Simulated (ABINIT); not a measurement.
**Beyond one shot: GaP (P6_3mc)**

How far does self-consistency move the gap of GaP (P6_3mc)?

Calculated with ABINIT 10.8.3; LDA and many-body steps on it, plane waves.

## 1. The starting structure

Symmetry: P6_3mc, No. 186, hexagonal system. Conventional cell: a = 3.842 Å, b = 3.842 Å, c = 6.333 Å, α = 90.00°, β = 90.00°, γ = 120.00°. Ga has 4 P at 2.36 to 2.37 Å nearest. Nearest to P lie 4 Ga at 2.36 to 2.37 Å. Farther neighbours are not listed.

As a file:

```cif
data_structure
_symmetry_space_group_name_H-M 'P 1'
_symmetry_Int_Tables_number 1
_cell_length_a 3.8417
_cell_length_b 3.8417
_cell_length_c 6.3329
_cell_angle_alpha 90.000
_cell_angle_beta 90.000
_cell_angle_gamma 120.000
_cell_volume 80.94
loop_
_atom_site_label
_atom_site_type_symbol
_atom_site_fract_x
_atom_site_fract_y
_atom_site_fract_z
_atom_site_occupancy
Ga1 Ga 0.66667 0.33333 0.50005 1
Ga2 Ga 0.33333 0.66667 0.00005 1
P3 P 0.66667 0.33333 0.87395 1
P4 P 0.33333 0.66667 0.37395 1
```

The cell and positions are those that the Materials Project relaxed with its own functionals (PBE, PBE+U or r2SCAN), kept fixed. This is not the form that GaP usually takes at ambient conditions.

## 2. Empty states on the mesh, 3×3×2 mesh, 136 bands

This step: ABINIT 10.8.3; DFT, LDA, plane waves, norm-conserving pseudopotentials.

The sums over transitions need many empty states on a uniform mesh; this step solves for them.

File run.abi:

```
acell 3*1.0 Angstrom
rprim 
  3.841718884622 -0.000000000005 0.000000000000
  -1.920859442307 3.327026148284 0.000000000000
  0.000000000000 0.000000000000 6.332932730000
ntypat 2
znucl 31 15
natom 4
typat 1 1 2 2
xred 
  0.666666666667 0.333333333333 0.500054490000
  0.333333333333 0.666666666667 0.000054490000
  0.666666666667 0.333333333333 0.873945510000
  0.333333333333 0.666666666667 0.373945510000
pp_dirpath "pseudos"
pseudos "Ga.upf, P.upf"
ecut 45
ngkpt 3 3 2
nshiftk 1
shiftk 0 0 0
kptopt 1
chksymbreak 0
iscf -2
irdden 1
istwfk *1
nband 136
nbdbuf 12
tolwfr 1e-09
nstep 60
prtvol 0
indata_prefix "in"
outdata_prefix "out"
tmpdata_prefix "tmp"
```

Run with:

```sh
$ OMP_NUM_THREADS=1 mpirun -n 4 abinit run.abi > log
```

Numbers of over 12 decimals in the logs are rounded to 6 here.

Log:

```text
.Version 10.8.3 of ABINIT. v10.8.2 released Aug 2026.

 Symmetries : space group P6_3 m c (#186); Bravais hP (primitive hexag.)
[... echo of the input left out ...]
== DATASET  1 ==================================================================
-   mpi_nproc: 4, omp_nthreads: 1 (-1 if OMP is not activated)

--- !DatasetInfo
iteration_state: {dtset: 1, }
dimensions: {natom: 4, nkpt: 6, mband: 136, nsppol: 1, nspinor: 1, nspden: 1, mpw: 7893, }
cutoff_energies: {ecut:  45.0, pawecutdg:  -1.0, }
[...]
2.21836    2.26918    2.29860    2.30964    2.30964    2.33820    2.33820    2.36454
   2.36454    2.39061    2.39080    2.40124    2.40380    2.40384    2.42796    2.43494
 prteigrs : prtvol=0 or 1, do not print more k-points.

== END DATASET(S) ==============================================================
================================================================================

 -outvars: echo values of variables after computation  --------
            nband         136
             nkpt           6
          spgroup         186
 [... the other variables as echoed above ...]

 Calculation completed.
```

Elapsed: 2.2 min, on 4 MPI ranks of Intel Xeon 6975P-C (Granite Rapids), shared host; peak memory 0.45 GiB; 8.8 min of CPU time.

Numbers from this step:

```
gap                                                           : 1.189 eV
k of the valence top                                          : 0, 0, 0
k of the conduction bottom                                    : 0, 0, 0
least direct gap                                              : 1.189 eV
k points computed                                             : 6
lowest point of the top converged band, above the valence top : 54.6630 eV
```

On this mesh the gap is 1.189 eV.

The density comes from a self-consistent run that is not shown.

## 3. Screening, 3×3×2 mesh, 124 bands, screening to 130.6 eV

The RPA dielectric matrix is built and inverted for each q.

This step: RPA screening on LDA, plane waves, norm-conserving pseudopotentials.

Changes to run.abi since step 2:

```diff
@@ -22,10 +22,11 @@
 chksymbreak 0
-iscf -2
-irdden 1
 istwfk *1
-nband 136
-nbdbuf 12
-tolwfr 1e-09
-nstep 60
-prtvol 0
+occopt 1
+irdwfk 1
+optdriver 3
+nband 124
+ecuteps 4.8
+inclvkb 2
+awtr 1
+symchi 1
 indata_prefix "in"
```

Log:

```text
.Version 10.8.3 of ABINIT. v10.8.2 released Aug 2026.

 Symmetries : space group P6_3 m c (#186); Bravais hP (primitive hexag.)
[... echo of the input left out ...]
== DATASET  1 ==================================================================
-   mpi_nproc: 4, omp_nthreads: 1 (-1 if OMP is not activated)

--- !DatasetInfo
iteration_state: {dtset: 1, }
dimensions: {natom: 4, nkpt: 6, mband: 124, nsppol: 1, nspinor: 1, nspden: 1, mpw: 7893, }
cutoff_energies: {ecut:  45.0, pawecutdg:  -1.0, }
electrons: {nelect:   5.20000000E+01, charge:   0.00000000E+00, occopt:   1.00000000E+00, tsmear:   1.00000000E-02, }

 SCREENING: Calculation of the susceptibility and dielectric matrices

 Based on a program developped by R.W. Godby, V. Olevano, G. Onida, and L. Reining.
 Incorporated in ABINIT by V. Olevano, G.-M. Rignanese, and M. Torrent.
.Using double precision arithmetic ; gwpc =  8

[... cell and pseudopotentials left out ...]
--------------------------------------------------------------------------------

 ==== K-mesh for the wavefunctions ====
 Number of points in the irreducible wedge :     6
[... list of points left out ...]
 Together with 12 symmetry operations and time-reversal symmetry
 yields    18 points in the full Brillouin Zone.

 ==== Q-mesh for the screening function ====
 Number of points in the irreducible wedge :     6
[... list of points left out ...]
 Together with 12 symmetry operations and time-reversal symmetry
 yields    18 points in the full Brillouin Zone.

 setmesh: FFT mesh size selected  =    25x   25x   48
          total number of points  =        30000

 vcoul_init : cutoff-mode = AUXILIARY_FUNCTION
 q-points for optical limit:   1
     1)      0.000010    0.000020    0.000030

- screening: taking advantage of time-reversal symmetry
- Maximum band index for partially occupied states nbvw = 26
- Remaining bands to be divided among processors   nbcw = 98
- Number of bands treated by each node ~24

 Number of electrons calculated from density =   52.0000; Expected =   52.0000
 average of density, n =  0.095196
 r_s =    1.3586
 omega_plasma =   29.7622 [eV]

 calculating chi0 at frequencies [eV] :
  1    0.000000E+00    0.000000E+00
  2    0.000000E+00    2.976224E+01

--------------------------------------------------------------------------------
  q-point number  1        q = ( 0.000000, 0.000000, 0.000000) [r.l.u.]
--------------------------------------------------------------------------------
[... chi0 elements left out ...]
 For q-point:  0.000010 0.000020 0.000030
  dielectric constant =  21.6190
  dielectric constant without local fields =  23.6189

  Average fulfillment of the sum rule on Im[epsilon] for q-point    1 :     36.32  [%]
[... wings left out ...]
  q-point number  2        q = ( 0.333333, 0.000000, 0.000000) [r.l.u.]
--------------------------------------------------------------------------------
[... chi0 elements left out ...]
  Average fulfillment of the sum rule on Im[epsilon] for q-point    2 :     38.53  [%]

 [... 4 further q-points ...]
```

The job ended after 73 s (4 MPI ranks; peak memory 1.2 GiB; 4.8 min of CPU time).

This step gave:

```
ε∞ with local fields, on this mesh, along the program's q direction : 21.62
the same without local fields                                       : 23.62
plasma frequency                                                    : 29.76 eV
plane waves in the screening matrix                                 : 287
```

Local fields lower ε∞ by 8 %. On a Γ-centred mesh this coarse the value itself is usually too large, while a short band sum pulls it down.

## 4. G0W0

The self-energy is evaluated for the states that the input lists, and the levels follow from it, in one-shot runs by the linearised quasiparticle equation.

This step: G0W0 on LDA, plane waves, norm-conserving pseudopotentials.

Changes to run.abi since step 3:

```diff
@@ -25,8 +25,15 @@
 irdwfk 1
-optdriver 3
+optdriver 4
 nband 124
+gwcalctyp 0
+ecutsigx 45
+symsigma 1
+nkptgw 1
+kptgw 
+  0.0000000000 0.0000000000 0.0000000000
+bdgw 
+  25 28
 ecuteps 4.8
-inclvkb 2
-awtr 1
-symchi 1
+irdscr 1
+ppmodel 1
 indata_prefix "in"
```

Log:

```text
.Version 10.8.3 of ABINIT. v10.8.2 released Aug 2026.

 Symmetries : space group P6_3 m c (#186); Bravais hP (primitive hexag.)
[... echo of the input left out ...]
== DATASET  1 ==================================================================
-   mpi_nproc: 4, omp_nthreads: 1 (-1 if OMP is not activated)

--- !DatasetInfo
iteration_state: {dtset: 1, }
dimensions: {natom: 4, nkpt: 6, mband: 124, nsppol: 1, nspinor: 1, nspden: 1, mpw: 7893, }
cutoff_energies: {ecut:  45.0, pawecutdg:  -1.0, }
electrons: {nelect:   5.20000000E+01, charge:   0.00000000E+00, occopt:   1.00000000E+00, tsmear:   1.00000000E-02, }

 SIGMA: Calculation of the GW corrections

 Based on a program developped by R.W. Godby, V. Olevano, G. Onida, and L. Reining.
 Incorporated in ABINIT by V. Olevano, G.-M. Rignanese, and M. Torrent.
.Using double precision arithmetic ; gwpc =  8

[... cell and pseudopotentials left out ...]
--------------------------------------------------------------------------------

 ==== K-mesh for the wavefunctions ====
 Number of points in the irreducible wedge :     6
[... list of points left out ...]
 Together with 12 symmetry operations and time-reversal symmetry
 yields    18 points in the full Brillouin Zone.

 ==== Q-mesh for screening function ====
 Number of points in the irreducible wedge :     6
[... list of points left out ...]
 Together with 12 symmetry operations and time-reversal symmetry
 yields    18 points in the full Brillouin Zone.

 vcoul_init : cutoff-mode = AUXILIARY_FUNCTION
 q-points for optical limit:   1
     1)      0.000010    0.000020    0.000030
 setmesh: FFT mesh size selected  =    45x   45x   80
          total number of points  =       162000

 Number of electrons calculated from density =   52.0000; Expected =   52.0000
 average of density, n =  0.095196
 r_s =    1.3586
 omega_plasma =   29.7622 [eV]

 === KS Band Gaps ===
  >>>> For spin  1
   Minimum direct gap =   1.1884 [eV], located at k-point      :   0.0000  0.0000  0.0000
   Fundamental gap    =   1.1884 [eV], Top of valence bands at :   0.0000  0.0000  0.0000
                                       Bottom of conduction at :   0.0000  0.0000  0.0000
 SIGMA fundamental parameters:
 PLASMON POLE MODEL  1
 number of plane-waves for SigmaX                 7825
 number of plane-waves for SigmaC and W            287
 number of plane-waves for wavefunctions          7825
 number of bands                                   124
 number of independent spin polarizations            1
 number of spinorial components                      1
 number of k-points in IBZ                           6
 number of q-points in IBZ                           6
 number of symmetry operations                      12
 number of k-points in BZ                           18
 number of q-points in BZ                           18
 number of frequencies for dSigma/dE                 9
 frequency step for dSigma/dE [eV]                0.25
 number of omega for Sigma on real axis              0
 max omega for Sigma on real axis  [eV]           0.00
 zcut for avoiding poles [eV]                     0.10

 EPSILON^-1 parameters (SCR file):
 dimension of the eps^-1 matrix on file            287
 dimension of the eps^-1 matrix used               287
 number of plane-waves for wavefunctions          7825
 number of bands                                   124
 number of q-points in IBZ                           6
 number of frequencies                               2
 number of real frequencies                          1
 number of imag frequencies                          1

 matrix elements of self-energy operator (all in [eV])

 Perturbative Calculation

--- !SelfEnergy_ee
iteration_state: {dtset: 1, }
kpoint     : [   0.000,    0.000,    0.000, ]
spin       : 1
KS_gap     :    1.188
QP_gap     :    2.196
Delta_QP_KS:    1.008
data: !SigmaeeData |
     Band     E0 <VxcDFT>   SigX SigC(E0)      Z dSigC/dE  Sig(E)    E-E0       E
       25   5.178 -13.249 -15.208   1.527   0.782  -0.279 -13.587  -0.337   4.841
       26   5.178 -13.249 -15.208   1.527   0.782  -0.279 -13.587  -0.337   4.841
       27   6.366 -12.238  -7.446  -3.951   0.798  -0.254 -11.567   0.671   7.037
       28   6.783 -13.132  -8.164  -4.020   0.790  -0.266 -12.383   0.748   7.532

== END DATASET(S) ==============================================================
================================================================================

 -outvars: echo values of variables after computation  --------
           etotal      0.0000000000E+00
            nband         124
             nkpt           6
          spgroup         186
 [... the other variables as echoed above ...]

 Calculation completed.
```

The job ended after 8.8 s (4 MPI ranks; peak memory 0.93 GiB).

This step gave:

| Property | Result |
| --- | --- |
| G0W0 gap on the points computed | 2.196 eV |
| starting gap on the mesh | 1.189 eV |
| k of the valence top | 0, 0, 0 |
| k of the conduction bottom | 0, 0, 0 |
| Z at the valence top | 0.782 |
| Z at the conduction bottom | 0.798 |
| least direct G0W0 gap on the computed points | 2.196 eV |

The gap on the mesh goes from 1.19 eV to 2.20 eV, a correction of +1.01 eV.

## 5. evGW0, cycle 1

This step: evGW0 on LDA, plane waves, norm-conserving pseudopotentials.

Changes to run.abi since step 4:

```diff
@@ -27,10 +27,20 @@
 nband 124
-gwcalctyp 0
+gwcalctyp 10
 ecutsigx 45
 symsigma 1
-nkptgw 1
+nkptgw 6
 kptgw 
   0.0000000000 0.0000000000 0.0000000000
+  0.3333333333 0.0000000000 0.0000000000
+  0.3333333333 0.3333333333 0.0000000000
+  0.0000000000 0.0000000000 0.5000000000
+  0.3333333333 0.0000000000 0.5000000000
+  0.3333333333 0.3333333333 0.5000000000
 bdgw 
-  25 28
+  21 40
+  21 40
+  21 40
+  21 40
+  21 40
+  21 40
 ecuteps 4.8
```

Log:

```text
.Version 10.8.3 of ABINIT. v10.8.2 released Aug 2026.

 Symmetries : space group P6_3 m c (#186); Bravais hP (primitive hexag.)
[... echo of the input left out ...]
== DATASET  1 ==================================================================
-   mpi_nproc: 4, omp_nthreads: 1 (-1 if OMP is not activated)

--- !DatasetInfo
iteration_state: {dtset: 1, }
dimensions: {natom: 4, nkpt: 6, mband: 124, nsppol: 1, nspinor: 1, nspden: 1, mpw: 7893, }
cutoff_energies: {ecut:  45.0, pawecutdg:  -1.0, }
electrons: {nelect:   5.20000000E+01, charge:   0.00000000E+00, occopt:   1.00000000E+00, tsmear:   1.00000000E-02, }

 SIGMA: Calculation of the GW corrections

 Based on a program developped by R.W. Godby, V. Olevano, G. Onida, and L. Reining.
 Incorporated in ABINIT by V. Olevano, G.-M. Rignanese, and M. Torrent.
.Using double precision arithmetic ; gwpc =  8

[... cell and pseudopotentials left out ...]
--------------------------------------------------------------------------------

 ==== K-mesh for the wavefunctions ====
 Number of points in the irreducible wedge :     6
[... list of points left out ...]
 Together with 12 symmetry operations and time-reversal symmetry
 yields    18 points in the full Brillouin Zone.

 ==== Q-mesh for screening function ====
 Number of points in the irreducible wedge :     6
[... list of points left out ...]
 Together with 12 symmetry operations and time-reversal symmetry
 yields    18 points in the full Brillouin Zone.

 vcoul_init : cutoff-mode = AUXILIARY_FUNCTION
 q-points for optical limit:   1
     1)      0.000010    0.000020    0.000030
 setmesh: FFT mesh size selected  =    45x   45x   80
          total number of points  =       162000

 Number of electrons calculated from density =   52.0000; Expected =   52.0000
[...]
KS_gap     :    3.739
QP_gap     :    4.615
Delta_QP_KS:    0.876
data: !SigmaeeData |
     Band     E_DFT   <VxcDFT>   E(N-1)  <Hhartree>   SigX  SigC[E(N-1)]    Z     dSigC/dE  Sig[E(N)]  DeltaE  E(N)_pert E(N)_diago
[...]
--- !SelfEnergy_ee
iteration_state: {dtset: 1, }
kpoint     : [   0.333,    0.333,    0.500, ]
spin       : 1
KS_gap     :    4.100
QP_gap     :    4.966
Delta_QP_KS:    0.866
data: !SigmaeeData |
     Band     E_DFT   <VxcDFT>   E(N-1)  <Hhartree>   SigX  SigC[E(N-1)]    Z     dSigC/dE  Sig[E(N)]  DeltaE  E(N)_pert E(N)_diago
[...]
39    18.507   -12.592    18.507    31.098    -5.316    -6.314     0.746    -0.340   -11.874     0.718    19.224    19.469
       40    18.507   -12.592    18.507    31.098    -5.316    -6.314     0.746    -0.340   -11.874     0.718    19.224    19.469

 New Fermi energy :        2.196461E-01 Ha ,    5.976876E+00 eV

 === QP Band Gaps ===
  >>>> For spin  1
   Minimum direct gap =   2.4608 [eV], located at k-point      :   0.0000  0.0000  0.0000
   Fundamental gap    =   2.4608 [eV], Top of valence bands at :   0.0000  0.0000  0.0000
                                       Bottom of conduction at :   0.0000  0.0000  0.0000

 writing QP data on file : out_QPS

 Convergence of QP corrections
 >>>>> For spin  1 <<<<<
.  kptgw no:  1; Maximum DeltaE = (   0.000   0.000) for band index:  8
.  kptgw no:  2; Maximum DeltaE = (   0.748   0.000) for band index:  8
.  kptgw no:  3; Maximum DeltaE = (   0.639  -0.014) for band index: 17
.  kptgw no:  4; Maximum DeltaE = (   0.355   0.000) for band index:  7
.  kptgw no:  5; Maximum DeltaE = (   0.675  -0.000) for band index: 12
.  kptgw no:  6; Maximum DeltaE = (   0.504   0.000) for band index: 16

== END DATASET(S) ==============================================================
================================================================================

 -outvars: echo values of variables after computation  --------
           etotal      0.0000000000E+00
            nband         124
             nkpt           6
          spgroup         186
 [... the other variables as echoed above ...]

 Calculation completed.
```

Elapsed: 3.4 min, on 4 MPI ranks; peak memory 2.4 GiB; 14 min of CPU time.

This step gave:

```
quasiparticle gap on the mesh                         : 2.461 eV
gap of the density functional on the mesh             : 1.189 eV
k of the valence top                                  : 0, 0, 0
k of the conduction bottom                            : 0, 0, 0
Z at the valence top                                  : 0.782
Z at the conduction bottom                            : 0.798
least direct quasiparticle gap on the computed points : 2.461 eV
```

Against G0W0 in ABINIT (3×3×2 mesh, 124 bands, screening to 130.6 eV, Godby-Needs plasmon pole), the gap moves by +0.265 eV. This first cycle still uses the starting levels; it takes the full correction, at all points of the mesh, and its linearised value is 2.196 eV.

## 6. evGW0, cycle 2

The corrected levels of the last cycle go back in.

Changes to run.abi since step 5:

```diff
@@ -48,2 +48,3 @@
 ppmodel 1
+irdqps 1
 indata_prefix "in"
```

Log:

```text
.Version 10.8.3 of ABINIT. v10.8.2 released Aug 2026.

 Symmetries : space group P6_3 m c (#186); Bravais hP (primitive hexag.)
[... echo of the input left out ...]
== DATASET  1 ==================================================================
-   mpi_nproc: 4, omp_nthreads: 1 (-1 if OMP is not activated)

--- !DatasetInfo
iteration_state: {dtset: 1, }
dimensions: {natom: 4, nkpt: 6, mband: 124, nsppol: 1, nspinor: 1, nspden: 1, mpw: 7893, }
cutoff_energies: {ecut:  45.0, pawecutdg:  -1.0, }
[...]
.  kptgw no:  4; Maximum DeltaE = (  -0.071  -0.000) for band index:  8
.  kptgw no:  5; Maximum DeltaE = (  -0.060  -0.000) for band index: 11
.  kptgw no:  6; Maximum DeltaE = (  -0.032  -0.007) for band index: 20

== END DATASET(S) ==============================================================
================================================================================

 -outvars: echo values of variables after computation  --------
           etotal      0.0000000000E+00
            nband         124
             nkpt           6
          spgroup         186
 [... the other variables as echoed above ...]

 Calculation completed.
```

Elapsed: 3.1 min, on 4 MPI ranks; peak memory 2.4 GiB; 12 min of CPU time.

This step gave:

```yaml
quasiparticle_gap_on_the_mesh: 2.298 eV
gap_of_the_density_functional_on_the_mesh: 1.189 eV
k_of_the_valence_top: 0, 0, 0
k_of_the_conduction_bottom: 0, 0, 0
least_direct_quasiparticle_gap_on_the_computed_points: 2.298 eV
```

Against the cycle before, the gap moves by −0.163 eV.

(Continued in part 2 of 3.)

[Paths, hosts, dates, memory and timing lines, banners, echoed tables and standing remarks are left out of the program output.]

[Logs are printed without paths, hosts, clocks, repeated set-up lines and the standing remarks that a program may print on its own settings, such as how far it seeks lower states.]

[Runs of the session that timed out or met a known fault of the program may be left out.]

[Hosts, paths, dates, database ids (printed as entryN), source tags and the programs' standing remarks are cut or masked in the printed files.]

[G0W0 gaps are taken among the corrected bands and points alone; a level outside them can change the order at an edge.]

[Where the unnamed code stands beside ABINIT at settings called matched, ABINIT's density can come from a denser mesh and the files from another edition; pairs whose starting gaps differed by over 0.03 eV were left out, so agreement reads better than it is.]
